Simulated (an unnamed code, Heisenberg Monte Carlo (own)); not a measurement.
# KMnF3: checking a spin model with pencil and paper

Given the computed couplings of KMnF3, work out by hand what they imply, and check the program's own numbers.

Calculated with the unnamed code; PBEsol with U = 4 eV on Mn d; plane-wave spin-polarised DFT, collinear, default PAW files, exchange couplings from one run's states.

In doubt: couplings from runs with rigid moments are approximate, which bears on exchange couplings and what follows from them.

### Step 1. The starting structure

It takes space group Pm-3m (No. 221, cubic). The conventional cell has a = 4.189 Å, b = 4.189 Å, c = 4.189 Å, α = 90.00°, β = 90.00°, γ = 90.00°. Nearest to K lie 12 F at 2.96 Å. Nearest to Mn lie 6 F at 2.09 Å. F has 2 Mn at 2.09 Å and 4 K at 2.96 Å nearest. Farther neighbours and most contacts between anions are not listed.

### Step 2. The couplings

Input file input.yaml:

```yaml
crystal:
  lattice:
    - [8.3786, 0.0, 0.0]
    - [4.1893, 4.1893, 0.0]
    - [4.1893, 0.0, 4.1893]
  atoms:
    - { symbol: K, position: [0.75, 0.5, 0.5] }
    - { symbol: K, position: [0.25, 0.5, 0.5] }
    - { symbol: Mn, position: [0.0, 0.0, 0.0], spin: 4.2 }
    - { symbol: Mn, position: [0.5, 0.0, 0.0], spin: -4.2 }
    - { symbol: F, position: [0.25, 0.0, 0.0] }
    - { symbol: F, position: [0.75, 0.0, 0.0] }
    - { symbol: F, position: [0.75, 0.5, 0.0] }
    - { symbol: F, position: [0.25, 0.5, 0.0] }
    - { symbol: F, position: [0.75, 0.0, 0.5] }
    - { symbol: F, position: [0.25, 0.0, 0.5] }
magnetization:
  spin_polarized: true
kpoints:
  mp_grid: { grid: [4, 8, 8] }
  band_path:
    path:
      - [0.0, 0.0, 0.0]
      - [0.0, 0.5, 0.0]
      - [0.25, 0.625, 0.25]
      - [0.75, 0.75, 0.375]
      - [0.0, 0.0, 0.0]
      - [0.5, 0.5, 0.5]
      - [0.5, 0.75, 0.25]
    npoints: 11
hamiltonian:
  xc: pbesol
  hubbard:
    sites: [{ species: Mn, l: d, u_eff: 4.0, starting_ns: occupation_matrices }]
scf:
  occupations: { method: fermi_dirac, width: 0.1 }
  lower_state_search: "off"
output:
  write_bands: true
  eigenstates:
    nscf_kmesh: { grid: [4, 8, 8] }
    top_band: c90
    exchange_couplings: { magnetic: [{ species: Mn }] }
checkpoint:
  read: ground.run
```

On the command line:

```
> dft run input.yaml --threads 4 --pin off --max-ram 15360MiB --backend cpu --events-out ev --progress --plain --runs-dir out
```

Numbers of over 12 decimals in the logs are rounded to 6 here.

Log:

```text
[...]
k-point 1 ↑: bands = [... 41 lower, 3.3015, 3.3015, 4.7351, 4.7545, 9.0294, 10.9335, 10.9335, 10.9421, ... 11 higher]
  k-point 2 ↑: bands = [... 41 lower, 3.4319, 3.4319, 4.6965, 4.7362, 9.6924, 10.9460, 10.9460, 10.9545, ... 11 higher]
  k-point 18 ↓: bands = [... 41 lower, 3.4173, 3.4173, 4.8307, 4.8307, 10.8978, 10.9118, 10.9440, 10.9440, ... 11 higher]
Occupation matrices written to <dir>
[key lines of the parts left out:]
SCF converged after 13 iterations
Magnetization: 0.0000 μB (45.0000 up, 45.0000 down)
Free energy (F): -15579.452559 eV
Fermi energy:    7.053761 eV
```

It took 3.9 min on 4 threads of Arm Neoverse V1, shared host; peak memory 2.2 GiB; 16 min of CPU time.

This run about the antiferromagnetic state, at constrained moments, gave the couplings below. The convention is E = −Σ J_ij e_i·e_j over ordered pairs of unit vectors, so every pair counts twice and J > 0 favours parallel moments. The Mn atoms that carry the moments see the same couplings, so one of them stands for all; s is +1 for neighbours whose moment is parallel in this state and −1 for opposed ones.

```
distance (Å)  neighbours z   s  J (meV)
        4.19             6  -1    -2.56
        5.92            12  +1  -0.0279
```

Shells beyond 5.92 Å are left out: from this cut on the running sum stays, over the next shells, within 2.5 % of the sum out to 10.3 Å, so closeness to the program's value is partly built in; the exercise shows the formula.

### Step 3. The molecular field

Replace the neighbours of one spin by their thermal mean, ⟨e_j⟩ = s_j m ẑ. Since each pair enters the energy twice, the spin feels E = −h e_z with h = 2 J₀ m and J₀ = Σ z s J. A classical unit vector in this field has m = L(h/k_BT), and the Langevin function starts as L(x) ≈ x/3. A solution with m ≠ 0 first appears where 2 J₀/(3 k_BT) = 1.

| distance (Å) | z × s × J | term (meV) | running J₀ (meV) | 2 J₀/3k_B (K) |
| --- | --- | --- | --- | --- |
| 4.19 | 6 × (-1) × (-2.56) | 15.4 | 15.4 | 119 |
| 5.92 | 12 × (+1) × (-0.0279) | -0.335 | 15.0 | 116 |

With k_B = 0.08617 meV/K: T = 2 × 15.03 / (3 × 0.08617) = 116 K. The program, summing all shells, gives 117 K.

### Step 4. Energies of other orders

The energy of a collinear order is −Σ z s J a spin, with the signs s of that order. Summed by program over every pair out to 10.3 Å, against the free energies of self-consistent runs at a smearing of 0.1 eV (meV a magnetic atom, above «antiferro q=(1/2,1/2,1/2) +−»; q in fractions of the reciprocal vectors of the smallest cell):

| typed order | from the couplings | self-consistent | largest moment (μB) |
| --- | --- | --- | --- |
| antiferro q=(0,1/2,1/2) +− | 9.81 | 8.74 | 4.19 |
| antiferro q=(0,0,1/2) +− | 20.0 | 18.5 | 4.20 |
| ferro + | 30.7 | 29.0 | 4.21 |

### Step 5. What came out

```
J₀ from the table                     : 15.0 meV
mean-field temperature by hand        : 116 K
mean-field temperature of the program : 117 K
```

**Reading.** The table gives J₀ = 15.0 meV and a mean-field temperature of 116 K, 0.30 % from the program's value. Summed by distance, the neighbours at 4.19 Å support the order most, with 15.4 meV. The couplings miss the energies of the other orders by up to 12 %; leaving out the last 1 Å of pairs moves the sums by under 0.01 meV. Fluctuations lower the estimate: 76.3 K by Tyablikov, 81.4 K by Monte Carlo (own code), smoothed heat-capacity peak and 89.2 K by its susceptibility peak, against 117 K in mean field.

To bear in mind: In sibling runs with other settings (the Hubbard U, the kind of rotation, the functional and Hund's J; 1 of 7 at rigid moments) the mean-field temperature, where this order stays the lowest by its couplings, runs from 80.2 to 305 K. This exercise is set only for crystals whose listed pairs give the program's mean-field value within 4 %, so that agreement is no test of the method. Temperatures are for classical spins of fixed length. The cell is a database entry; whether it is the phase that this substance takes at low temperature was not checked, so the results belong to this structure alone. The program's own search for lower states was off in the run that this rests on.

[Logs and program files are shortened in this print: banners, set-up blocks, solver, clock and traceback lines can be left out without a mark of their own.]

[Logs are printed without paths, hosts, clocks, repeated set-up lines and the standing remarks that a program may print on its own settings, such as how far it seeks lower states.]

[Hosts, paths, dates, database ids (printed as entryN), source tags and the programs' standing remarks are cut or masked in the printed files.]

[Where a cell is said to come from a database of computed structures, the database is the Materials Project.]
